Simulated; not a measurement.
# Tuning the hybrid under G0W0: NaFeN (P6_3mc)

Wanted: the sensitivity of G0W0 for NaFeN (P6_3mc) to the exact-exchange fraction.

Main program and level: unnamed code; G0W0 on a series of starts, plane waves, PAW.

In doubt: one-shot GW on d or f shells is unsure, so the values of those runs are not to be relied on.

## 1. Set-up

The structure is hexagonal, space group P6_3mc (No. 186). The conventional cell has a = 2.979 Å, b = 2.979 Å, c = 9.678 Å, α = 90.00°, β = 90.00°, γ = 120.00°. Na has 4 N at 2.55 to 2.95 Å and 3 Fe at 2.91 Å and 6 Na at 2.98 Å nearest. Nearest to Fe lie 3 N at 1.78 Å. Nearest to N lie 3 Fe at 1.78 Å and 4 Na at 2.55 to 2.95 Å. Farther neighbours and most contacts between anions are not listed.

The cell and positions are those that the Materials Project relaxed with its own functionals (PBE, PBE+U or r2SCAN), kept fixed.

## 2. Start PBE

G0W0 replaces the xc potential by the self-energy, built once from these orbitals. Only a window of levels is corrected, while the sums run over the empty bands that the input names. This step takes PAW set soft_1 files.

This step: G0W0 on PBE, plane waves, PAW; PAW set soft_1.

The input, input.yaml:

```yaml
crystal:
  lattice:
    - [2.9791986867, 0.0, 0.0]
    - [-1.4895993434, 2.5800617456, 0.0]
    - [0.0, 0.0, 9.67759076]
  atoms:
    - { symbol: Na, position: [0.66666667, 0.33333333, 0.76069016] }
    - { symbol: Na, position: [0.33333333, 0.66666667, 0.26069016] }
    - { symbol: Fe, position: [0.0, 0.0, 0.51816637] }
    - { symbol: Fe, position: [0.0, 0.0, 0.01816637] }
    - { symbol: "N", position: [0.33333333, 0.66666667, 0.56578347] }
    - { symbol: "N", position: [0.66666667, 0.33333333, 0.06578347] }
kpoints:
  mp_grid: { grid: [6, 6, 2] }
hamiltonian:
  xc: pbe
  pseudopotentials: { kind: paw, paw: { folder: soft_1 } }
scf:
  occupations: { method: fixed }
gw:
  n_empty_bands: 310
  ecut_chi: 150.0
  qp_bands: [v2, c2]
  qp_kpoints: band_edges
  screening: { model: contour_deformation }
```

Launch:

```
dft run input.yaml --threads 2 --pin off --max-ram 92160MiB --backend cuda --events-out ev --progress --plain --runs-dir out --devices 1 --max-vram 13GiB
```

Numbers of over 12 decimals in the logs are rounded to 6 here.

The log of the run:

```text
GPUs: using 1 of 1 available (devices: 1).
Engine: dft, x86_64-unknown-linux-gnu
Pseudopotentials: kind: paw
Pseudopotential: Na, paw, valence charge 9, recommended cutoff 420 eV (normal), soft_1/Na.paw
Pseudopotential: Fe, paw, valence charge 16, recommended cutoff 420 eV (normal), soft_1/Fe.paw
Pseudopotential: N, paw, valence charge 5, recommended cutoff 420 eV (normal), soft_1/N.paw
Functional definition: PBE
  parameter kappa = 0.804
  parameter beta = 0.066725
  exchange = pbe_x(kappa = kappa, mu = beta*pi^2/3)
  correlation = pbe_c(beta = beta)
device memory: the entry about to start is reckoned to put 1.0 GiB on a device that reports 54.4 GiB free (of which the cap on the GPU budget leaves the run 13.0 GiB)
GPU FFT provider: cuFFT
GPU libraries: cuBLAS 13.8.2, cuFFT 12.4.0, cuSOLVER 12.3.4
Crystal: 6 atoms, lattice volume = 74.387 Å³
Basis set: ecut = 420 eV, 1401 PW (Γ)
Bands: 36, of which v1, the nominal top of the filled ones, is band 30 counted from 1 (29 counted from 0)
Symmetry: 12 space group operations
Space group: P63mc (ITA 186), of the structure as read, at distance tolerance 4.2e-5 Å
k-points: 14 of 72
Non-local potential: Na, projectors of the file, l = 0: 3, l = 1: 2, l = 2: 1
Non-local potential: Fe, projectors of the file, l = 0: 3, l = 1: 2, l = 2: 3, l = 3: 1
Non-local potential: N, projectors of the file, l = 0: 2, l = 1: 2, l = 2: 1
PAW form: soft (Blöchl's): semilocal exchange-correlation on the pseudo side does not see the compensation charge
PAW one-centre angular grid: Na, 110 points (default); XC on 64 Gauss nodes
PAW one-centre angular grid: Fe, 590 points (default); XC on 64 Gauss nodes
PAW one-centre angular grid: N, 110 points (default); XC on 64 Gauss nodes
Initial density: superposition of atomic densities (chi_scale 0.1, normalization cell, long waves kept (reshape's long-wave potential 0.09 eV rms))
Initial wavefunctions: pseudopotential atomic-orbital guess
GPU buffer pool allocated for 28800 grid points (all kernels)
GPU transforms: local potential and band sums: pruned to the plane-wave sphere, on 20×20×72
Functional: x = pbe(κ = 0.804, μ = 0.219515), c = pbe(β = 0.066725)
SCF iter   1: F=—  HF=-12703.154675 eV  |F-HF|=—  |Δ(HF+E_count)|=         —  Δρ=8.00e-2  dr2=2.84e0  ethr=3.10e-3  ⟨swp⟩=4.0  Hψ=1466  notcnv=0  defer=27
preconditioner: auto → Resta (q_TF=auto, 2.632 Å⁻¹)  ε∞=5.1  [insulator: Δε(μ)=0.298 eV  Ē_g=13.390 eV  n_scr=26 (ndim 8)  ℏωp=27.2 eV  f_vac=0.000  ε∞_Penn≈5.1]
SCF iter   2: F=—  HF=-12702.767542 eV  |F-HF|=—  |Δ(HF+E_count)|=   3.87e-1  Δρ=7.51e-2  dr2=3.34e0  ethr=3.10e-3  ⟨swp⟩=2.6  Hψ=964  notcnv=0  defer=40
SCF iter   3: F=—  HF=-12702.459567 eV  |F-HF|=—  |Δ(HF+E_count)|=   3.08e-1  Δρ=3.94e-2  dr2=9.50e-1  ethr=3.10e-3  ⟨swp⟩=2.9  Hψ=919  notcnv=0  defer=36
SCF iter   4: F=—  HF=-12702.330346 eV  |F-HF|=—  |Δ(HF+E_count)|=   1.29e-1  Δρ=1.68e-2  dr2=1.72e-1  ethr=1.58e-3  ⟨swp⟩=2.0  Hψ=599  notcnv=0  defer=55
SCF iter   5: F=—  HF=-12702.304445 eV  |F-HF|=—  |Δ(HF+E_count)|=   2.59e-2  Δρ=5.04e-3  dr2=1.80e-2  ethr=2.87e-4  ⟨swp⟩=2.4  Hψ=691  notcnv=0  defer=56
SCF iter   6: F=—  HF=-12702.302903 eV  |F-HF|=—  |Δ(HF+E_count)|=   1.54e-3  Δρ=7.18e-4  dr2=4.13e-4  ethr=3.00e-5  ⟨swp⟩=2.2  Hψ=679  notcnv=0  defer=56
SCF iter   7: F=—  HF=-12702.303047 eV  |F-HF|=—  |Δ(HF+E_count)|=   1.44e-4  Δρ=2.32e-4  dr2=3.66e-5  ethr=6.88e-7  ⟨swp⟩=2.2  Hψ=693  notcnv=0  defer=53
SCF iter   8: F=—  HF=-12702.303056 eV  |F-HF|=—  |Δ(HF+E_count)|=   8.21e-6  Δρ=5.14e-5  dr2=2.58e-6  ethr=6.11e-8  ⟨swp⟩=2.0  Hψ=646  notcnv=0  defer=28
SCF iter   9: F=—  HF=-12702.303056 eV  |F-HF|=—  |Δ(HF+E_count)|=   4.08e-7  Δρ=9.90e-6  dr2=1.16e-7  ethr=4.29e-9  ⟨swp⟩=2.0  Hψ=667  notcnv=0  defer=28
SCF iter  10: F=-12702.303056 eV  HF=-12702.303056 eV  |F-HF|=4.63e-8  |Δ(HF+E_count)|=   3.28e-8  Δρ=8.97e-6  dr2=4.89e-8  ethr=1.67e-10  ⟨swp⟩=7.9  Hψ=1528  notcnv=0
[...]
k-point 0: bands = [... 26 lower, 9.2915, 9.2915, 9.2960, 9.2960, 11.7577, 12.4722, 14.0567, 14.0567, ... 2 higher]
  k-point 1: bands = [... 26 lower, 9.2938, 9.2938, 9.2938, 9.2938, 12.0136, 12.0136, 14.0659, 14.0659, ... 2 higher]
  k-point 2: bands = [... 26 lower, 9.2290, 9.2322, 9.2779, 9.5448, 11.8944, 12.3510, 12.9117, 13.1810, ... 2 higher]
  k-point 13: bands = [... 26 lower, 9.0497, 9.0497, 9.5778, 9.5778, 10.2607, 10.2607, 11.2590, 11.2590, ... 2 higher]
--- G₀W₀: contour deformation, 8 samples at zero and on the imaginary axis and 1 off it, 72 q-points, 310 empty bands' worth ---
  eigenvalues of the whole cell's RPA ε∞ on this k-mesh (on a slab, of 1 + 4πα/V) = 6.0390, 33.6036, 33.6036; static W/v taken at q = 0 is 0.027234
  bands read: the sum over 340 bands ends inside a degenerate multiplet in 2 slots, whose members it reads at an even weight; the widest, k=1: bands 339 to 342 (counted from 1) at 2/4 each
  gw.qp_kpoints: band_edges: 14 of 14 stored k-points solved, in 1 pass; an edge of the gap read off the rows below is read off those points alone
  `?` marks the rows in doubt; gw_qp.tsv's column doubts and the gw_qp event give each row's grounds
    ik  band        ε_KS         Σx   Σc(E_QP)       V_xc       Z   E_QP_lin       E_QP  E_QP is
     0    29      9.2960   -34.4780     4.8468   -30.3167  0.5679     9.9529     9.9816  root ?
     0    30      9.2960   -34.4780     4.8468   -30.3167  0.5679     9.9529     9.9816  root ?
     0    31     11.7577   -21.8950    -2.9864   -25.4701  0.6474    12.3804    12.3464  root
     0    32     12.4722   -13.2982    -4.2137   -17.7984  0.6584    12.7626    12.7587  root
     1    29      9.2938   -34.4654     4.8461   -30.3041  0.5676     9.9497     9.9787  root ?
     1    30      9.2938   -34.4654     4.8461   -30.3041  0.5676     9.9497     9.9787  root ?
     1    31     12.0136   -18.6657    -3.4773   -22.6242  0.6554    12.5138    12.4948  root
     1    32     12.0136   -18.6657    -3.4773   -22.6242  0.6554    12.5138    12.4948  root
     2    29      9.2779   -31.2024     4.1159   -27.6665  0.5821     9.8370     9.8580  root ?
     2    30      9.5448   -30.9226     3.7142   -27.7658  0.5989    10.0878    10.1023  root ?
     2    31     11.8944   -20.7018    -3.1305   -24.3716  0.6481    12.4562    12.4336  root
     2    32     12.3510   -15.8152    -4.3779   -20.5593  0.6554    12.7230    12.7172  root
     3    29      9.4393   -31.1444     3.9005   -27.8149  0.5925     9.9931    10.0104  root ?
     3    30      9.4393   -31.1444     3.9005   -27.8149  0.5925     9.9931    10.0104  root ?
     3    31     12.1149   -18.1068    -3.6851   -22.2414  0.6523    12.5769    12.5644  root
     3    32     12.1149   -18.1068    -3.6851   -22.2414  0.6523    12.5769    12.5644  root
     4    29      9.3495   -25.7728     2.4485   -23.7031  0.6228     9.7205     9.7283  root
     4    30      9.6576   -26.7027     1.8538   -25.2887  0.6326    10.0904    10.0973  root
     4    31     11.1076   -22.6967    -3.1666   -26.4263  0.6263    11.6979    11.6706  root
     4    32     11.3278   -23.8248    -3.1485   -27.5528  0.6166    11.9349    11.9073  root
     5    29      9.5390   -26.7054     2.1633   -24.9730  0.6279     9.9622     9.9699  root
     5    30      9.5390   -26.7054     2.1633   -24.9730  0.6279     9.9622     9.9699  root
[...]
6    29      9.3253   -34.6037     4.5717   -30.7409  0.5781    10.0092    10.0342  root ?
     6    30      9.3258   -34.5966     4.5621   -30.7429  0.5782    10.0094    10.0344  root ?
[...]
7    29      9.3255   -34.6000     4.5667   -30.7419  0.5781    10.0093    10.0343  root ?
     7    30      9.3255   -34.6000     4.5667   -30.7419  0.5781    10.0093    10.0343  root ?
[...]
10    29      9.2263   -32.9300     4.2061   -29.3779  0.5788     9.8552     9.8803  root ?
    10    30      9.2408   -32.5926     4.1902   -29.0397  0.5810     9.8545     9.8781  root ?
[...]
11    29      9.2328   -32.7092     4.1712   -29.1821  0.5798     9.8525     9.8769  root ?
    11    30      9.2328   -32.7092     4.1712   -29.1821  0.5798     9.8525     9.8769  root ?
[...]
12    32     10.2612   -24.8198    -3.7250   -29.3543  0.6168    11.0654    11.0707  root
    13    29      9.5778   -29.9869     3.5901   -26.9029  0.6080    10.0725    10.0838  root
    13    30      9.5778   -29.9869     3.5901   -26.9029  0.6080    10.0725    10.0838  root
    13    31     10.2607   -24.8420    -3.7156   -29.3675  0.6168    11.0654    11.0707  root
    13    32     10.2607   -24.8420    -3.7156   -29.3675  0.6168    11.0654    11.0707  root
[key lines of the parts left out:]
SCF converged after 10 iterations
Free energy (F): -12702.303056 eV
Fermi energy:    9.924069 eV
```

The job ended after 29 s (1 × NVIDIA H100 80GB HBM3 (shared by 6 runs) with 2 threads of AMD EPYC 7R13 (Zen 3), shared host; peak memory 1.4 GiB; 42 s of CPU time).

This step gave:

* bands summed: 340
* RPA ε∞ on this mesh (eigenvalues): 6.039, 33.60, 33.60
* plane waves in the screening matrix: 289
* q-points in the mesh: 72
* G0W0 gap on the mesh: 0.7010 eV
* k of the valence top: 0.1667, 0.1667, 0
* k of the conduction bottom: 0.3333, 0.3333, -0.5
* starting gap on the mesh: 0.3366 eV
* Z at the valence top: 0.6311
* Z at the conduction bottom: 0.6168
* least direct G0W0 gap on the computed points: 0.9845 eV

The gap on the mesh goes from 0.34 eV to 0.70 eV, a correction of +0.36 eV. Between the two edge states, bare exchange in place of the xc potential would open the gap by 6.35 eV, and correlation takes back 5.99 eV.

## 3. Start PBE with 15 % screened exact exchange

The share of exact exchange in the start is moved, to follow start and result together. These starts are built on PBE, whatever the semilocal base run was.

This step: G0W0 on PBE with a share 0.15 of screened exact exchange (omega 0.2078 1/A), plane waves, PAW; PAW set soft_1.

input.yaml: that of step 2 with these lines changed.

```diff
@@ -15,3 +15,6 @@
 hamiltonian:
-  xc: pbe
+  xc:
+    exchange: pbe
+    correlation: pbe
+    exx: { coeff: 0.15, omega: 0.2078 }
   pseudopotentials: { kind: paw, paw: { folder: soft_1 } }
```

The log of the run:

```text
GPUs: using 1 of 1 available (devices: 1).
[...]
davidson cushion auto → on  (no smearing: the cushion is to keep the highest requested band from converging to the state above it; pin scf.eigensolver.cushion to override)
[...]
GPU FFT provider: cuFFT
GPU libraries: cuBLAS 13.8.2, cuFFT 12.4.0, cuSOLVER 12.3.4
Crystal: 6 atoms, lattice volume = 74.387 Å³
Basis set: ecut = 420 eV, 1401 PW (Γ)
Bands: 36, of which v1, the nominal top of the filled ones, is band 30 counted from 1 (29 counted from 0)
Symmetry: 12 space group operations
[...]
k-points: 14 of 72
[...]
GPU buffer pool allocated for 28800 grid points (all kernels)
[...]
SCF iter   1: F=—  HF=-12703.016468 eV  |F-HF|=—  |Δ(HF+E_count)|=         —  Δρ=8.04e-2  dr2=2.86e0  ethr=1.00e-1  ⟨swp⟩=4.4  Hψ=1413  notcnv=0
[...]
0    29      8.6349   -34.8656     5.0445   -30.9451  0.6006     9.7084     9.7589  root
     0    30      8.6349   -34.8656     5.0445   -30.9451  0.6006     9.7084     9.7589  root
     0    31     11.8209   -20.9774    -2.8709   -24.4273  0.6781    12.4064    12.3999  root
     0    32     12.6778   -12.6122    -4.1390   -16.9130  0.7010    12.8414    12.8396  root
     1    29      8.6323   -34.8525     5.0433   -30.9327  0.6007     9.7052     9.7557  root
     1    30      8.6323   -34.8525     5.0433   -30.9327  0.6007     9.7052     9.7557  root
     1    31     12.1368   -17.7514    -3.3910   -21.5581  0.6893    12.5544    12.5524  root
     1    32     12.1368   -17.7514    -3.3910   -21.5581  0.6893    12.5544    12.5524  root
[...]
13    29      9.0561   -29.3268     3.5959   -26.5035  0.6477     9.8126     9.8286  root
    13    30      9.0561   -29.3268     3.5959   -26.5035  0.6477     9.8126     9.8286  root
    13    31     10.5142   -23.7574    -3.5134   -27.9306  0.6497    11.1882    11.1741  root
    13    32     10.5142   -23.7574    -3.5134   -27.9306  0.6497    11.1882    11.1741  root
[key lines of the parts left out:]
Free energy (F): -12698.673845 eV
Fermi energy:    9.590674 eV
```

It took 67 s on 1 × NVIDIA H100 80GB HBM3 (shared by 6 runs) with 2 threads; peak memory 1.8 GiB.

This step gave:

```
bands summed                                 : 340
RPA ε∞ on this mesh (eigenvalues)            : 5.071, 20.90, 20.90
plane waves in the screening matrix          : 289
q-points in the mesh                         : 72
G0W0 gap on the mesh                         : 0.9485 eV
k of the valence top                         : 0.1667, 0.1667, 0
k of the conduction bottom                   : 0.3333, 0.3333, -0.5
starting gap on the mesh                     : 0.9235 eV
Z at the valence top                         : 0.6673
Z at the conduction bottom                   : 0.6497
least direct G0W0 gap on the computed points : 1.345 eV
```

Against the run with 6×6×2 mesh, 310 empty bands, screening to 150 eV, PAW set soft_1 files on PBE, the gap moves by +0.25 eV, while the start moved by +0.59 eV.

## 4. Start PBE with 20 % screened exact exchange

This step: G0W0 on PBE with a share 0.2 of screened exact exchange (omega 0.2078 1/A), plane waves, PAW; PAW set soft_1.

input.yaml: that of step 3 with these lines changed.

```diff
@@ -18,3 +18,3 @@
     correlation: pbe
-    exx: { coeff: 0.15, omega: 0.2078 }
+    exx: { coeff: 0.2, omega: 0.2078 }
   pseudopotentials: { kind: paw, paw: { folder: soft_1 } }
```

The log of the run:

```text
GPUs: using 1 of 1 available (devices: 1).
[...]
GPU FFT provider: cuFFT
GPU libraries: cuBLAS 13.8.2, cuFFT 12.4.0, cuSOLVER 12.3.4
Crystal: 6 atoms, lattice volume = 74.387 Å³
Basis set: ecut = 420 eV, 1401 PW (Γ)
Bands: 36, of which v1, the nominal top of the filled ones, is band 30 counted from 1 (29 counted from 0)
Symmetry: 12 space group operations
[...]
k-points: 14 of 72
[...]
1    31     12.1728   -17.4383    -3.3779   -21.1976  0.6962    12.5560    12.5542  root
     1    32     12.1728   -17.4383    -3.3779   -21.1976  0.6962    12.5560    12.5542  root
[...]
13    29      8.8689   -28.6138     3.4164   -26.0408  0.6580     9.6945     9.7124  root
    13    30      8.8689   -28.6138     3.4164   -26.0408  0.6580     9.6945     9.7124  root
    13    31     10.5889   -23.6393    -3.0744   -27.3529  0.6566    11.2414    11.2281  root
    13    32     10.5889   -23.6393    -3.0744   -27.3529  0.6566    11.2414    11.2281  root
[key lines of the parts left out:]
Free energy (F): -12697.543991 eV
Fermi energy:    9.458628 eV
```

Wall time 49 s (1 × NVIDIA H100 80GB HBM3 (shared by 6 runs) with 2 threads); peak memory 1.8 GiB; 63 s of CPU time.

This step gave:

| Property | Result |
| --- | --- |
| bands summed | 340 |
| RPA ε∞ on this mesh (eigenvalues) | 4.894, 19.77, 19.77 |
| plane waves in the screening matrix | 289 |
| G0W0 gap on the mesh | 1.047 eV |
| k of the valence top | 0.1667, 0.1667, 0 |
| k of the conduction bottom | 0, -0.5, 0 |
| starting gap on the mesh | 1.121 eV |
| least direct G0W0 gap on the computed points | 1.516 eV |

Against the run with 6×6×2 mesh, 310 empty bands, screening to 150 eV, PAW set soft_1 files on PBE with 15 % screened exact exchange, the gap moves by +0.10 eV, while the start moved by +0.20 eV.

## 5. Start PBE with 40 % screened exact exchange

This step: G0W0 on PBE with a share 0.4 of screened exact exchange (omega 0.2078 1/A), plane waves, PAW; PAW set soft_1.

input.yaml: that of step 4 with these lines changed.

```diff
@@ -18,3 +18,3 @@
     correlation: pbe
-    exx: { coeff: 0.2, omega: 0.2078 }
+    exx: { coeff: 0.4, omega: 0.2078 }
   pseudopotentials: { kind: paw, paw: { folder: soft_1 } }
```

The log of the run:

```text
GPUs: using 1 of 1 available (devices: 1).
[...]
GPU FFT provider: cuFFT
GPU libraries: cuBLAS 13.8.2, cuFFT 12.4.0, cuSOLVER 12.3.4
Crystal: 6 atoms, lattice volume = 74.387 Å³
Basis set: ecut = 420 eV, 1401 PW (Γ)
Bands: 36, of which v1, the nominal top of the filled ones, is band 30 counted from 1 (29 counted from 0)
Symmetry: 12 space group operations
[...]
k-points: 14 of 72
[...]
3    31     12.4980   -15.4304    -3.5613   -19.0715  0.6877    12.5786    12.5778  root
     3    32     12.4980   -15.4304    -3.5613   -19.0715  0.6877    12.5786    12.5778  root
[...]
13    29      8.6580   -21.4418     0.4581   -21.4570  0.6663     9.1196     9.1313  root
    13    30      8.6580   -21.4418     0.4581   -21.4570  0.6663     9.1196     9.1313  root
    13    31     10.4249   -24.6999    -1.2653   -26.7525  0.6571    11.2558    11.2121  root
    13    32     10.4249   -24.6999    -1.2653   -26.7525  0.6571    11.2558    11.2121  root
[key lines of the parts left out:]
Free energy (F): -12693.558646 eV
Fermi energy:    9.347527 eV
```

Wall time 76 s (1 × NVIDIA H100 80GB HBM3 (shared by 6 runs) with 2 threads); peak memory 1.8 GiB; 1.8 min of CPU time.

Numbers from this step:

```
bands summed                                 : 340
RPA ε∞ on this mesh (eigenvalues)            : 6.225, 41.87, 41.87
plane waves in the screening matrix          : 289
G0W0 gap on the mesh                         : 0.8714 eV
k of the valence top                         : 0.1667, 0.1667, 0
k of the conduction bottom                   : 0, -0.5, 0
starting gap on the mesh                     : 0.7220 eV
least direct G0W0 gap on the computed points : 1.056 eV
```

Against the run with 6×6×2 mesh, 310 empty bands, screening to 150 eV, PAW set soft_1 files on PBE with 20 % screened exact exchange, the gap moves by −0.18 eV, while the start moved by −0.40 eV.

(Continued in part 2 of 2.)

[Paths, hosts, dates, memory and timing lines, banners, echoed tables and standing remarks are left out of the program output.]

[Logs are printed without paths, hosts, clocks, repeated set-up lines and the standing remarks that a program may print on its own settings, such as how far it seeks lower states.]

[Runs of the session that timed out or met a known fault of the program may be left out.]

[Cells called generated may have been cut or substituted from an entry of the Crystallography Open Database or the Materials Project.]

[Hosts, paths, dates, database ids (printed as entryN), source tags and the programs' standing remarks are cut or masked in the printed files.]
